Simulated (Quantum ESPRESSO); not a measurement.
# Band extrema and thermoelectric coefficients of BaTe

How do electrons and holes move in BaTe? Find the band edges, their curvature and the transport coefficients against doping.

Method: DFT LDA, scalar-relativistic, plane waves, GBRV ultrasoft pseudopotentials, in Quantum ESPRESSO 7.5.

Report form: the programs' logs are mostly left out.

## (1) Starting point

Symmetry: Pm-3m, No. 221, cubic system. The conventional cell has a = 4.262 Å, b = 4.262 Å, c = 4.262 Å, α = 90.00°, β = 90.00°, γ = 90.00°. Nearest to Ba lie 8 Te at 3.69 Å. Nearest to Te lie 8 Ba at 3.69 Å. Farther neighbours and most contacts between anions are not listed.

## (2) A first look on a coarse mesh

A coarse mesh with broad smearing shows cheaply whether there is a gap and how far the cell is from rest. The later settings follow from it.

probe.in

```
 &control
    calculation='scf',
    prefix='x',
    outdir='./tmp',
    pseudo_dir='./pseudo',
    tprnfor=.true.,
    tstress=.true.,
    verbosity='high',
 /
 &system
    ibrav=0,
    nat=2,
    ntyp=2,
    ecutwfc=40.0,
    ecutrho=240.0,
    occupations='smearing',
    smearing='gaussian',
    degauss=0.01,
 /
 &electrons
    conv_thr=1.0d-07,
    mixing_beta=0.7,
    electron_maxstep=100,
 /
ATOMIC_SPECIES
 Ba    137.3270  Ba.upf
 Te    127.6000  Te.upf
CELL_PARAMETERS angstrom
     4.262466000    0.000000000    0.000000000
     0.000000000    4.262466000    0.000000000
     0.000000000    0.000000000    4.262466000
ATOMIC_POSITIONS crystal
 Ba     0.000000000   0.000000000   0.000000000
 Te     0.500000000   0.500000000   0.500000000
K_POINTS automatic
 4 4 4 0 0 0
```

Run with:

```
OMP_NUM_THREADS=1 mpirun -n 4 pw.x -nk 4 -in probe.in > probe.out
```

Elapsed: 3.7 s, on 4 MPI ranks of Arm Neoverse V2, shared host; peak memory 0.12 GiB.

A gap read on the k-mesh alone can miss the band edges.

Numbers from this step:

| Item | Value |
| --- | --- |
| free energy | -1321.5082 eV |
| energy per atom | -660.7541 eV |
| volume per atom | 38.72 Å³ |
| pressure | -3.091 GPa |
| gap on the ground-state mesh | 0.7093 eV |

The cell starts stretched (-3.1 GPa), and the mesh shows a gap of 0.71 eV.

## (3) Relaxing the structure

Band edges move by tens of meV for each per cent of volume, so cell and ions are relaxed before anything is read from the bands.

relax.in

```
 &control
    calculation='vc-relax',
    prefix='x',
    outdir='./tmp',
    pseudo_dir='./pseudo',
    tprnfor=.true.,
    tstress=.true.,
    forc_conv_thr=2.0d-05,
    etot_conv_thr=1.0d-07,
    nstep=40,
 /
 &system
    ibrav=0,
    nat=2,
    ntyp=2,
    ecutwfc=40.0,
    ecutrho=240.0,
    occupations='fixed',
    nbnd=10,
 /
 &electrons
    conv_thr=1.0d-11,
    mixing_beta=0.7,
    electron_maxstep=100,
 /
 &ions
 /
 &cell
    press_conv_thr=0.1,
 /
ATOMIC_SPECIES
 Ba    137.3270  Ba.upf
 Te    127.6000  Te.upf
CELL_PARAMETERS angstrom
     4.262466000    0.000000000    0.000000000
     0.000000000    4.262466000    0.000000000
     0.000000000    0.000000000    4.262466000
ATOMIC_POSITIONS crystal
 Ba     0.000000000   0.000000000   0.000000000
 Te     0.500000000   0.500000000   0.500000000
K_POINTS automatic
 6 6 6 0 0 0
```

Run with:

```
OMP_NUM_THREADS=1 mpirun -n 4 pw.x -nk 4 -in relax.in > relax.out
```

Elapsed: 34 s, on 4 MPI ranks; peak memory 0.12 GiB.

The steps of the relaxation:

```
step  energy less that of the first step (eV)  largest force (eV/Å)  volume (Å³)
   1                                   0.0000                0.0000        77.44
   2                                  -0.0235                0.0000        76.18
   3                                  -0.0518                0.0000        74.31
   4                                  -0.0762                0.0000        71.56
   5                                  -0.0794                0.0000        69.99
   6                                  -0.0794                0.0000        70.14
   7                                  -0.0794                0.0000        70.14
   8                                  -0.0780                0.0000        70.14
```

```
conventional cell, symmetrised  before  after  change
                         a (Å)   4.262  4.124  -3.2 %
                         b (Å)   4.262  4.124  -3.2 %
                         c (Å)   4.262  4.124  -3.2 %
              volume (Å³/atom)   38.72  35.07  -9.4 %
```

Final coordinates:

```
CELL_PARAMETERS angstrom
4.12397 0.00000 0.00000
0.00000 4.12397 0.00000
0.00000 0.00000 4.12397
ATOMIC_POSITIONS crystal
Ba 0.00000 0.00000 0.00000
Te 0.50000 0.50000 0.50000
```

Numbers from this step:

```yaml
free_energy: -1321.6236 eV
energy_per_atom: -660.8118 eV
volume_per_atom: 35.07 Å³
pressure: -0.019 GPa
gap_on_the_ground_state_mesh: 0.4905 eV
```

The cell shrank by 9.4 % in volume.

## (4) Ground state

The self-consistent density of the unstrained cell, on which its band runs build.

scf.in

```
 &control
    calculation='scf',
    prefix='x',
    outdir='./tmp',
    pseudo_dir='./pseudo',
    tprnfor=.true.,
    tstress=.true.,
 /
 &system
    ibrav=0,
    nat=2,
    ntyp=2,
    ecutwfc=40.0,
    ecutrho=240.0,
    occupations='fixed',
    nbnd=10,
 /
 &electrons
    conv_thr=1.0d-12,
    mixing_beta=0.7,
    electron_maxstep=100,
 /
ATOMIC_SPECIES
 Ba    137.3270  Ba.upf
 Te    127.6000  Te.upf
CELL_PARAMETERS angstrom
     4.123972873    0.000000000    0.000000000
     0.000000000    4.123972873    0.000000000
     0.000000000    0.000000000    4.123972873
ATOMIC_POSITIONS crystal
 Ba     0.000000000   0.000000000   0.000000000
 Te     0.500000000   0.500000000   0.500000000
K_POINTS automatic
 6 6 6 0 0 0
```

Run with:

```
OMP_NUM_THREADS=1 mpirun -n 4 pw.x -nk 4 -in scf.in > scf.out
```

Wall time 5 s (4 MPI ranks); peak memory 0.11 GiB; 20 s of CPU time.

At this level the gap is 0.49 eV on the k-mesh of the self-consistent run, which can miss the band edges.

## (5) Band mesh and path

Transport needs the bands over the whole zone. They are solved at fixed density on 16×16×16 points, with empty bands.

nscf.in

```
 &control
  verbosity = 'high'
    calculation='nscf',
    prefix='x',
    outdir='./tmp',
    pseudo_dir='./pseudo',
 /
 &system
  nbnd = 16
    ibrav=0,
    nat=2,
    ntyp=2,
    ecutwfc=40.0,
    ecutrho=240.0,
    occupations='fixed',
 /
 &electrons
  diago_full_acc = .true.
  diago_thr_init = 1.0d-9
    conv_thr=1.0d-12,
    mixing_beta=0.7,
    electron_maxstep=100,
 /
ATOMIC_SPECIES
 Ba    137.3270  Ba.upf
 Te    127.6000  Te.upf
CELL_PARAMETERS angstrom
     4.123972873    0.000000000    0.000000000
     0.000000000    4.123972873    0.000000000
     0.000000000    0.000000000    4.123972873
ATOMIC_POSITIONS crystal
 Ba     0.000000000   0.000000000   0.000000000
 Te     0.500000000   0.500000000   0.500000000
K_POINTS automatic
 16 16 16 0 0 0
```

Run with:

```
OMP_NUM_THREADS=1 mpirun -n 4 pw.x -nk 4 -in nscf.in > nscf.out
```

Wall time 14 s (4 MPI ranks); peak memory 0.09 GiB.

Numbers from this step:

```
gap on the band mesh : 0.4905 eV
```

## (6) Bands along a path

The levels are followed along a path through the zone.

A path through the symmetry points, for the eye.

bands.in, as its differences from nscf.in of step 5:

```diff
@@ -2,3 +2,3 @@
   verbosity = 'high'
-    calculation='nscf',
+    calculation='bands',
     prefix='x',
@@ -33,3 +33,12 @@
  Te     0.500000000   0.500000000   0.500000000
-K_POINTS automatic
- 16 16 16 0 0 0
+K_POINTS crystal
+ 50
+   0.000000000  0.000000000  0.000000000 1
+   0.000000000  0.062500000  0.000000000 1
+   0.000000000  0.125000000  0.000000000 1
+   0.000000000  0.187500000  0.000000000 1
+   0.000000000  0.250000000  0.000000000 1
+   0.000000000  0.312500000  0.000000000 1
+   0.000000000  0.375000000  0.000000000 1
+   0.000000000  0.437500000  0.000000000 1
+      [... 42 more points cut here ...]
```

Run with:

```
OMP_NUM_THREADS=1 mpirun -n 4 pw.x -nk 4 -in bands.in > bands.out
```

The job ended after 4.7 s (4 MPI ranks; peak memory 0.09 GiB).

Electronic bands along the path, in eV, zero at the Fermi or highest occupied level of the dense run; v1 is the highest filled band, c1 the lowest empty one:

```
    point     v3     v2     v1    c1    c2    c3    c4
        Γ  -0.34  -0.34  -0.34  0.49  0.49  2.76  4.82
  halfway  -2.47  -0.65  -0.65  0.87  2.30  4.65  5.03
        X  -3.72  -0.96  -0.96  1.44  4.14  5.24  5.33
  halfway  -3.02  -1.67  -0.57  1.64  3.52  3.71  4.25
        M  -2.12  -2.12   0.00  0.81  2.62  2.92  2.92
  halfway  -2.50  -1.63  -0.59  1.67  3.17  3.25  3.65
        Γ  -0.34  -0.34  -0.34  0.49  0.49  2.76  4.82
  halfway  -2.01  -2.01  -1.86  2.68  2.68  3.54  5.00
        R  -3.26  -3.26  -3.26  4.94  4.94  4.94  6.97
  halfway  -2.82  -2.38  -1.25  2.47  2.66  3.17  5.95
        X  -3.72  -0.96  -0.96  1.44  4.14  5.24  5.33
jump to R  -3.26  -3.26  -3.26  4.94  4.94  4.94  6.97
  halfway  -2.75  -2.75  -2.06  2.29  3.83  3.83  5.20
        M  -2.12  -2.12   0.00  0.81  2.62  2.92  2.92
```

On this path the gap is indirect, 0.49 eV, with the valence top at M and the conduction bottom at Γ. The least direct gap is 0.81 eV.

## (7) Effective masses

The curvature is taken from levels at small steps around each extremum, in 13 directions and at two step lengths.

bands.in: that of step 6 with these lines changed.

```diff
@@ -34,11 +34,11 @@
 K_POINTS crystal
- 50
+ 212
    0.000000000  0.000000000  0.000000000 1
-   0.000000000  0.062500000  0.000000000 1
-   0.000000000  0.125000000  0.000000000 1
-   0.000000000  0.187500000  0.000000000 1
-   0.000000000  0.250000000  0.000000000 1
-   0.000000000  0.312500000  0.000000000 1
-   0.000000000  0.375000000  0.000000000 1
-   0.000000000  0.437500000  0.000000000 1
-      [... 42 more points cut here ...]
+   0.005250805  0.000000000  0.000000000 1
+   0.000000000  0.005250805  0.000000000 1
+   0.000000000  0.000000000  0.005250805 1
+   0.003712880  0.003712880  0.000000000 1
+   0.003712880 -0.003712880  0.000000000 1
+   0.003712880  0.000000000  0.003712880 1
+   0.003712880  0.000000000 -0.003712880 1
+      [... 204 more points cut here ...]
```

Elapsed: 18 s, on 4 MPI ranks; peak memory 0.09 GiB; 70 s of CPU time.

This step gave:

| Item | Value |
| --- | --- |
| gap | 0.4905 eV |
| least direct gap at the extrema | 0.8074 eV |

Principal masses from central differences at 0.008 and 0.03 1/Å; none where several bands meet, where no mass tensor could be fitted or where the gap at the point is too small for a parabola; 0.04 and 0.08 1/Å away from Γ, extrapolated to zero step, since the plane-wave count jumps with k. Band extrema:

```
      band  point  k1   k2   k3  valleys in the zone  degeneracy  E - E_VBM (eV)  direct gap there (eV)  m1 (m_e)  m2 (m_e)  m3 (m_e)  DOS mass of one valley (m_e)  conductivity mass (m_e)  non-parabolicity (1/eV)
conduction      Γ   0    0    0                    1           2          0.4905                 0.8271         -         -         -                             -                        -                        -
conduction      M   0  0.5  0.5                    3           1          0.8074                 0.8074     0.338     0.338     0.348                         0.341                    0.341                        -
   valence      M   0  0.5  0.5                    3           1               0                 0.8074     0.116     0.586     0.586                         0.342                     0.25                     0.57
   valence      Γ   0    0    0                    1           3         -0.3366                 0.8271         -         -         -                             -                        -                        -
```

Cartesian directions of the cell. Directional masses, by row:

```
      band  point  branch from the edge  offset from the edge (eV)  m along 100 (m_e)  m along 010 (m_e)  m along 001 (m_e)  m along 110 (m_e)  m along 101 (m_e)  m along 011 (m_e)  m along 111 (m_e)
conduction      Γ                     1                          0               1.37               1.37               1.37               0.35               0.35               0.35                0.2
conduction      Γ                     2                          0              0.108              0.108              0.108               0.14               0.14               0.14                0.2
conduction      M                     1                          0              0.348              0.338              0.338              0.343              0.343              0.338              0.341
   valence      M                     1                          0              0.116              0.587              0.587              0.194              0.194              0.587               0.25
   valence      Γ                     1                          0               1.39               1.39               1.39               1.39               1.39               1.39               0.25
   valence      Γ                     2                          0               1.39               1.39               1.39              0.178              0.178              0.178               0.25
   valence      Γ                     3                          0             0.0835             0.0835             0.0835              0.141              0.141              0.141              0.183
```

The band alignment (eV, zero at the valence-band maximum):

```
              energy (eV)
conduction Γ         0.49
conduction Γ         0.49
conduction M         0.81
   valence M         0.00
   valence Γ        -0.34
   valence Γ        -0.34
   valence Γ        -0.34
```

The refined gap is 0.490 eV, within a few meV of the value on the ground-state mesh. Spin–orbit coupling is left out, and with these heavy atoms it can move the edges and change the masses.

(Continued in part 2 of 2.)

[Launcher and loader lines and one remark on files are left out of these logs.]

[Logs are printed without paths, hosts, clocks, repeated set-up lines and the standing remarks that a program may print on its own settings, such as how far it seeks lower states.]

[Hosts, paths, dates, database ids (printed as entryN), source tags and the programs' standing remarks are cut or masked in the printed files.]
